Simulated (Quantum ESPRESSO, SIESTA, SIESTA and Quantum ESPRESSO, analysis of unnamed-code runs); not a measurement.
# SiC (F-43m):P_Si, a ladder of methods on one cell (SIESTA and Quantum ESPRESSO)

We place the charge-transition levels of P_Si in SiC (F-43m) with atom-centred orbitals, then repeat the energies at other levels of method to see what holds. Model: a cell of 54 host atoms with 1 Si taken out and 1 P put in.

Calculated with SIESTA and Quantum ESPRESSO; SIESTA numerical-orbital DFT, PBEsol, DZP basis, PseudoDojo 0.4.1 potentials converted to PSML; charged supercells in a uniform background, point-charge correction with alignment at far sites.

Experimental background.

For SiC, cubic 3C zincblende (literature value), “Insight into the structural, elastic and electronic properties of a new orthorhombic 6O-SiC polytype” (2020, pmc:7200658) quotes earlier work: band gap (indirect gap) 2.4 eV [literature value; measurement temperature and method not stated].

This is a report of a sequence of runs, with most program output left out.

## (1) Set-up

The cell holds 54 atoms: 26 Si, 27 C and 1 P. Cell: a = 9.283 Å, b = 9.283 Å, c = 9.283 Å, α = 60.0°, β = 60.0°, γ = 60.0°. It derives from SiC (space group F-43m). Nearest the centre at fractional (0.333, 0.667, 0.667): P35 at 0.00 Å, C36 at 1.89 Å, C18 at 1.89 Å, C30 at 1.89 Å, C34 at 1.89 Å, Si25 at 3.09 Å, Si13 at 3.09 Å, Si21 at 3.09 Å.

Coordinates:

```xyz
54
Lattice="0.0000 6.5644 6.5644 6.5644 0.0000 6.5644 6.5644 6.5644 0.0000" Properties=species:S:1:pos:R:3 pbc="T T T"
Si    0.0000    0.0000    0.0000
C     1.0941    1.0941    1.0941
Si    2.1882    2.1882    0.0000
C     3.2822    3.2822    1.0941
Si    4.3763    4.3763    0.0000
C     5.4703    5.4703    1.0941
Si    2.1882    0.0000    2.1882
C     3.2822    1.0941    3.2822
Si    4.3763    2.1882    2.1882
C     5.4703    3.2822    3.2822
Si    6.5644    4.3763    2.1882
C     7.6585    5.4703    3.2822
Si    4.3763    0.0000    4.3763
C     5.4703    1.0941    5.4703
Si    6.5644    2.1882    4.3763
C     7.6585    3.2822    5.4703
Si    8.7526    4.3763    4.3763
C     9.8466    5.4703    5.4703
Si    0.0000    2.1882    2.1882
C     1.0941    3.2822    3.2822
Si    2.1882    4.3763    2.1882
C     3.2822    5.4703    3.2822
Si    4.3763    6.5644    2.1882
C     5.4703    7.6585    3.2822
Si    2.1882    2.1882    4.3763
C     3.2822    3.2822    5.4703
Si    4.3763    4.3763    4.3763
C     5.4703    5.4703    5.4703
Si    6.5644    6.5644    4.3763
C     7.6585    7.6585    5.4703
Si    4.3763    2.1882    6.5644
C     5.4703    3.2822    7.6585
Si    6.5644    4.3763    6.5644
C     7.6585    5.4703    7.6585
P     8.7526    6.5644    6.5644
C     9.8466    7.6585    7.6585
Si    0.0000    4.3763    4.3763
C     1.0941    5.4703    5.4703
Si    2.1882    6.5644    4.3763
C     3.2822    7.6585    5.4703
Si    4.3763    8.7526    4.3763
C     5.4703    9.8466    5.4703
Si    2.1882    4.3763    6.5644
C     3.2822    5.4703    7.6585
Si    4.3763    6.5644    6.5644
C     5.4703    7.6585    7.6585
Si    6.5644    8.7526    6.5644
C     7.6585    9.8466    7.6585
Si    4.3763    4.3763    8.7526
C     5.4703    5.4703    9.8466
Si    6.5644    6.5644    8.7526
C     7.6585    7.6585    9.8466
Si    8.7526    8.7526    8.7526
C     9.8466    9.8466    9.8466
```

The host's dielectric constants go in as inputs: 7.10 for the electrons alone, 10.43 with the ions, from a response run on this crystal (DFPT, PBEsol, Quantum ESPRESSO) at that run's own cell.

The cell's shortest repeat is 9.3 Å.

The primitive cell was relaxed at this level beforehand, to 20.95 Å³.

The defect-free supercell was relaxed beforehand, from displaced atoms: they ended at most 0.01 Å from the sites they started about, so the symmetric structure holds.

## (2) Band edges

Levels are counted from the valence top, which comes from the unit cell, dense mesh; the energy of the host comes from the defect-free supercell at the defects' own k-points, so that the host's part of the sampling error cancels.

host.fdf

```
SystemName                      SiC
SystemLabel                     host
NumberOfSpecies                 2
NumberOfAtoms                   2
%block ChemicalSpeciesLabel
  1   14 Si
  2    6 C
%endblock ChemicalSpeciesLabel
LatticeConstant                 1.0 Ang
%block LatticeVectors
     0.000001000     2.188136000     2.188136000
     2.188136000     0.000001000     2.188136000
     2.188136000     2.188136000     0.000001000
%endblock LatticeVectors
AtomicCoordinatesFormat         Fractional
%block AtomicCoordinatesAndAtomicSpecies
     0.000003199     0.000003199     0.000003199  1
     0.249996972     0.249996972     0.249996972  2
%endblock AtomicCoordinatesAndAtomicSpecies
%block kgrid.MonkhorstPack
   12   0   0  0.00
    0  12   0  0.00
    0   0  12  0.00
%endblock kgrid.MonkhorstPack
XC.Functional                   GGA
XC.Authors                      PBEsol
PAO.BasisSize                   DZP
PAO.EnergyShift                 0.005 Ry
Mesh.Cutoff                     300 Ry
OccupationFunction              FD
ElectronicTemperature           0.01 eV
MaxSCFIterations                150
SCF.MustConverge                true
SCF.Mixer.Method                Pulay
SCF.Mixer.Weight                0.2
SCF.Mixer.History               10
SCF.DM.Tolerance                1.0e-4
SCF.H.Tolerance                 1.0e-3 eV
WriteForces                     true
Charge.Mulliken                 end
```

Started as:

```console
$ OMP_NUM_THREADS=1 siesta host.fdf > host.out
```

Elapsed: 27 s, on 1 MPI rank of Arm Neoverse V1, shared host; peak memory 0.2 GiB.

The gap at this level is 1.23 eV.

Test of the sampling: at one point at (¼, ¼, ¼) the host's energy lies 128 meV an atom above its value on the primitive cell's dense mesh, too far, so all defect runs take a 2×2×2 mesh.

## (3) Relaxing each charge state

Each state starts from the atoms near the defect displaced at random, so that no symmetry of the ideal site is imposed. An odd electron count needs spin polarisation, and the total moment is held fixed to keep the state apart from its neighbours in spin. Charge 0 is shown in full.

defect.fdf

```
SystemName                      Si26PC27
SystemLabel                     defect
NumberOfSpecies                 3
NumberOfAtoms                   54
%block ChemicalSpeciesLabel
  1   14 Si
  2    6 C
  3   15 P
%endblock ChemicalSpeciesLabel
LatticeConstant                 1.0 Ang
%block LatticeVectors
     0.000003000     6.564408000     6.564408000
     6.564408000     0.000003000     6.564408000
     6.564408000     6.564408000     0.000003000
%endblock LatticeVectors
AtomicCoordinatesFormat         Fractional
%block AtomicCoordinatesAndAtomicSpecies
     0.002373404     0.004517652    -0.001411156  1
     0.083332324     0.083332324     0.083332324  2
    -0.000809435    -0.005781783     0.335586622  1
     0.079818252     0.079888672     0.422335842  2
    -0.006237256     0.000079653     0.669500455  1
     0.084069787     0.087804294     0.743937055  2
     0.004103667     0.336834927    -0.003917491  1
     0.077193102     0.420561079     0.085601944  2
     0.000001066     0.333334400     0.333334400  1
     0.083332324     0.416665657     0.416665657  2
     0.000001066     0.333334400     0.666667733  1
     0.089603798     0.416220234     0.747956299  2
     0.005893125     0.666802949    -0.004612185  1
     0.088847033     0.746414921     0.084906191  2
     0.000001066     0.666667733     0.333334400  1
     0.087683173     0.753192268     0.412428649  2
     0.000139092     0.670943525     0.660589529  1
     0.082356297     0.748773318     0.745945353  2
     0.333334400     0.000001066     0.000001066  1
     0.416665657     0.083332324     0.083332324  2
     0.328854065     0.005502200     0.330932003  1
     0.422501697     0.080127173     0.413089344  2
     0.333307567    -0.006206589     0.669633221  1
     0.416665657     0.083332324     0.749998991  2
     0.330558571     0.336702427     0.004109055  1
     0.411528445     0.417991047     0.088600050  2
     0.333334400     0.333334400     0.333334400  1
     0.423024053     0.415982789     0.413115546  2
     0.337024259     0.330468364     0.662022170  1
     0.418431888     0.414877419     0.755094212  2
     0.333618418     0.666228962    -0.005294219  1
     0.416665657     0.749998991     0.083332324  2
     0.332024990     0.661125438     0.335732717  1
     0.419088983     0.751704267     0.410089537  2
     0.333723779     0.669630460     0.669653678  3
     0.419457307     0.752198622     0.751560936  2
     0.666667733     0.000001066     0.000001066  1
     0.749998991     0.083332324     0.083332324  2
     0.665856149     0.006438325     0.330303487  1
     0.749998991     0.083332324     0.416665657  2
     0.666667733     0.000001066     0.666667733  1
     0.749998991     0.083332324     0.749998991  2
     0.669596349     0.333078637     0.003450131  1
     0.749998991     0.416665657     0.083332324  2
     0.666358710     0.328981662     0.339414171  1
     0.748062951     0.423058452     0.415754239  2
     0.668063460     0.327317726     0.671121943  1
     0.753948496     0.410368103     0.751143408  2
     0.666667733     0.666667733     0.000001066  1
     0.749998991     0.749998991     0.083332324  2
     0.663350584     0.666879600     0.330296486  1
     0.756082977     0.747340913     0.412944283  2
     0.664521574     0.673144434     0.663481251  1
     0.749998991     0.749998991     0.749998991  2
%endblock AtomicCoordinatesAndAtomicSpecies
%block kgrid.MonkhorstPack
    2   0   0  0.50
    0   2   0  0.50
    0   0   2  0.50
%endblock kgrid.MonkhorstPack
XC.Functional                   GGA
XC.Authors                      PBEsol
PAO.BasisSize                   DZP
PAO.EnergyShift                 0.005 Ry
Mesh.Cutoff                     300 Ry
Spin                            polarized
%block DM.InitSpin
    18   0.200
    30   0.200
    34   0.200
    35   0.200
    36   0.200
%endblock DM.InitSpin
Spin.Fix                        true
Spin.Total                      1.0
OccupationFunction              FD
ElectronicTemperature           0.01 eV
MaxSCFIterations                150
SCF.MustConverge                true
SCF.Mixer.Method                Pulay
SCF.Mixer.Weight                0.1
SCF.Mixer.History               10
SCF.DM.Tolerance                3.0e-4
SCF.H.Tolerance                 3.0e-3 eV
WriteForces                     true
Charge.Mulliken                 end
SaveRho                         true
SaveElectrostaticPotential      true
Charge.Hirshfeld                end
Charge.Voronoi                  end
MD.TypeOfRun                    Broyden
MD.Steps                        90
MD.MaxForceTol                  0.04 eV/Ang
MD.MaxDispl                     0.15 Ang
WriteCoorStep                   true
AtomCoorFormatOut               Fractional
```

Started as:

```console
$ OMP_NUM_THREADS=1 siesta defect.fdf > defect.out
```

The job ended after 44 min (1 MPI rank; peak memory 1.2 GiB).

The steps and moves of this run count from the displaced start.

Relaxation path:

| step | energy less that of the first step (eV) | largest force (eV/Å) |
| --- | --- | --- |
| 0 | 0.0000 | 2.5322 |
| 1 | -1.1882 | 1.1678 |
| 2 | -1.3753 | 0.5332 |
| 3 | -1.4238 | 0.1553 |
| 4 | -1.4373 | 0.0910 |
| 5 | -1.4450 | 0.0535 |
| 6 | -1.4498 | 0.0333 |

The atoms that moved most (Å):

| atom | dx | dy | dz | length |
| --- | --- | --- | --- | --- |
| C36 | -0.063 | -0.061 | -0.061 | 0.106 |
| C34 | 0.061 | 0.058 | -0.055 | 0.101 |
| C18 | 0.002 | 0.064 | 0.051 | 0.082 |
| C30 | 0.013 | -0.071 | 0.035 | 0.081 |
| Si51 | 0.013 | 0.057 | 0.029 | 0.065 |
| Si23 | 0.022 | -0.037 | 0.048 | 0.065 |
| Si53 | -0.046 | 0.041 | -0.018 | 0.064 |
| Si5 | -0.013 | 0.016 | 0.058 | 0.062 |

Neighbours of P35 at the end:

| atom | distance (Å) |
| --- | --- |
| C18 | 1.839 |
| C30 | 1.839 |
| C34 | 1.839 |
| C36 | 1.842 |
| Si17 | 3.094 |
| Si29 | 3.096 |
| Si33 | 3.099 |
| Si21 | 3.099 |
| Si47 | 3.100 |
| Si51 | 3.101 |
| Si13 | 3.101 |
| Si23 | 3.103 |
| Si25 | 3.103 |
| Si31 | 3.105 |
| Si5 | 3.105 |
| Si53 | 3.107 |

Energies on the run's own zero. States near gap, by row:

| spin | k | band | energy (eV) | filled by count |
| --- | --- | --- | --- | --- |
| up | 0 | 105 | -7.369 | 1 |
| up | 0 | 106 | -7.368 | 1 |
| up | 0 | 107 | -6.856 | 1 |
| up | 0 | 108 | -6.855 | 1 |
| up | 0 | 109 | -4.538 | 1 |
| up | 0 | 110 | -4.504 | 0 |
| up | 0 | 111 | -4.503 | 0 |
| up | 0 | 112 | -3.903 | 0 |
| up | 0 | 113 | -3.757 | 0 |
| up | 1 | 105 | -7.513 | 1 |
| up | 1 | 106 | -7.426 | 1 |
| up | 1 | 107 | -7.185 | 1 |
| up | 1 | 108 | -6.975 | 1 |
| up | 1 | 109 | -5.109 | 1 |
| up | 1 | 110 | -3.902 | 0 |
| up | 1 | 111 | -3.875 | 0 |
| up | 1 | 112 | -3.373 | 0 |
| up | 1 | 113 | -3.318 | 0 |
| down | 0 | 104 | -7.455 | 1 |
| down | 0 | 105 | -7.36 | 1 |
| down | 0 | 106 | -7.359 | 1 |
| down | 0 | 107 | -6.847 | 1 |
| down | 0 | 108 | -6.846 | 1 |
| down | 0 | 109 | -4.442 | 0 |
| down | 0 | 110 | -4.421 | 0 |
| down | 0 | 111 | -4.42 | 0 |
| down | 0 | 112 | -3.822 | 0 |
| down | 1 | 104 | -7.53 | 1 |
| down | 1 | 105 | -7.503 | 1 |
| down | 1 | 106 | -7.416 | 1 |
| down | 1 | 107 | -7.173 | 1 |
| down | 1 | 108 | -6.967 | 1 |
| down | 1 | 109 | -5.019 | 0 |
| down | 1 | 110 | -3.823 | 0 |
| down | 1 | 111 | -3.803 | 0 |
| down | 1 | 112 | -3.297 | 0 |

Spin density in the ac plane at fractional y = 0.667, through the centre, with atoms of Si and P within 0.45 Å of it.

Ten even steps from '_' (0.01 × 1e-2 e/Å³) to '@' (1.36 × 1e-2 e/Å³), each cell a mean:
```
____..::::::::::..__........::::::____........::--::
..__..::::::----::____..::::::::::..____..::::::----
..____..::----::..______..::::::::..____....::::::::
..____....::--::..______....::::::..______....::::::
..______..::----::..____......::::..________....::::
..__________::==--......______......____________..::
____________..::::..__..__________________________..
________..::====..__........__________............__
____....::--**@@**..----::::::::::____::::::::::::::
..__..::----++%%%%--..------::----..__..------------
..____..::--======::__..::------::..____..::----::::
..______::::----::..____..::::::::..______..::::::::
__________..::::..______......::::..________..::::..
____________......____________......____________....
____________________________________________________
________......________..........________..........__
____......::::::..__..::::::::--::..__..::::::::::..
..__..::::::----::____::::::::----..__..::--::----::
..____..::::----::..____..::::::::..____..::----::::
..____....::----::..____....::::....____..::::--::::
..______..::----::..________........______....::::::
..__________..::::..__________......__________..::::
______________....________________________________..
______........______________....____________......__
```
Columns run along a (9.3 Å), rows up along c (9.3 Å). Atoms in or near the plane, at fractional coordinates: Si at (0.00, 0.00), Si at (0.00, 0.33), Si at (0.00, 0.66), Si at (0.33, 0.00), Si at (0.33, 0.33), P at (0.33, 0.67), Si at (0.67, 0.00), Si at (0.67, 0.33), Si at (0.67, 0.66).

Electrostatic potential energy in the ac plane at fractional y = 0.667, through the centre, with atoms of Si and P within 0.45 Å of it. With pseudopotentials it is smooth inside the atoms' cores, unlike the true potential.

Ten even steps from '_' (-78 eV) to '@' (-5 eV), each cell a mean:
```
__::**%%@@@@%%**::__--##@@@@@@%%==....==%%@@@@@@##--
++++**%%@@@@@@%%**++++##@@@@@@@@%%**==**%%@@@@@@@@##
%%%%%%@@@@@@@@@@@@%%%%%%@@@@@@@@@@@@%%%%@@@@@@@@@@@@
@@@@@@@@@@@@@@@@@@@@@@@@@@@@@@@@@@@@@@@@@@@@@@@@@@@@
@@@@%%%%@@@@@@@@@@@@%%%%%%@@@@@@@@@@@@%%%%@@@@@@@@@@
%%@@%%##%%%%##****%%%%##%%@@%%##**##%%%%%%%%@@%%####
==##%%%%%%%%**::..--##%%%%@@%%**----**%%@@@@@@##++::
__--##@@@@@@##..____--%%@@@@@@**..__..**%%@@@@%%++__
__::**%%@@@@%%++..__..##@@@@@@%%==....==%%@@@@@@##--
++==**%%@@@@@@%%**--==##@@@@@@@@%%++==++%%@@@@@@@@##
%%%%%%@@@@@@@@@@@@%%%%%%@@@@@@@@@@@@%%%%%%@@@@@@@@@@
@@@@@@@@@@@@@@@@@@@@%%%%@@@@@@@@@@@@@@@@@@@@@@@@@@@@
@@@@%%%%@@@@@@@@@@@@%%##%%@@@@@@@@@@@@%%%%@@@@@@@@@@
%%%%%%%%%%@@%%**##%%%%%%%%@@%%##**##%%%%%%%%@@%%##**
==##%%@@@@%%**--::==%%@@@@@@%%**----++%%%%@@@@##++::
__--##@@@@@@##--____++%%@@@@@@**..__..**%%@@@@%%++__
__::**%%@@@@%%++::__--##@@@@@@%%==....==%%@@@@@@##--
++==**%%@@@@@@%%**==++##@@@@@@@@%%**==++%%@@@@@@@@##
%%%%%%@@@@@@@@@@@@%%%%%%@@@@@@@@@@@@%%%%%%@@@@@@@@@@
@@@@@@@@@@@@@@@@@@@@@@@@@@@@@@@@@@@@@@@@@@@@@@@@@@@@
@@@@%%%%@@@@@@@@@@@@%%%%%%@@@@@@@@@@@@%%%%@@@@@@@@@@
%%%%%%%%%%@@##**##%%%%%%%%@@%%##**##%%%%%%%%@@%%##**
--##%%@@@@%%**--::==%%@@@@@@%%**::--**%%@@@@@@##==::
__--##@@@@@@##--____++%%@@@@@@**..__..**@@@@@@%%++__
```
Columns run along a (9.3 Å; values clipped at the 3rd and 97th percentile), rows up along c (9.3 Å). Atoms in or near the plane, at fractional coordinates: Si at (0.00, 0.00), Si at (0.00, 0.33), Si at (0.00, 0.66), Si at (0.33, 0.00), Si at (0.33, 0.33), P at (0.33, 0.67), Si at (0.67, 0.00), Si at (0.67, 0.33), Si at (0.67, 0.66).

The states that were run, at 2×2×2 shifted by half a step, on 1 MPI rank of Arm Neoverse V1, shared host:

| charge | moment (μB) | outcome | structures computed | largest displacement of a host atom from its site (Å) | lowest empty less highest filled level (eV) | time |
| --- | --- | --- | --- | --- | --- | --- |
| +1 | 0 | converged | 7 | 0.06 | 1.79 | 25 min |
| 0 | 1 | converged | 7 | 0.06 | -0.48 | 44 min |

At charge 0 filled and empty levels, counted over both spins and all k-points, touch or overlap: the last carrier shares a level or a band, or the held moment keeps an electron of one spin above an empty level of the other.

Against the host's sites the lattice moves most at charge 0 (0.06 Å); the smallest move among the states is 0.06 Å.

[end of part 1 of 2]

[Logs are printed without paths, hosts, clocks, repeated set-up lines and the standing remarks that a program may print on its own settings, such as how far it seeks lower states.]

[Hosts, paths, dates, database ids (printed as entryN), source tags and the programs' standing remarks are cut or masked in the printed files.]

[For some hosts the program warned that the k-mesh of the response run may be too coarse for force constants and the static dielectric constant; such warnings are not shown here.]

[Charge tables in the logs are Mulliken or Hirshfeld populations, whose sizes and signs can differ; where basis functions stand at a vacancy, SIESTA counts their charge against the missing atom's valence.]

[In relaxation paths of CP2K, step 0 can be the structure after the first move, since the trajectory file begins there, and the last row can be the final structure solved once more.]

[This study's Quantum ESPRESSO runs used version 7.5.]
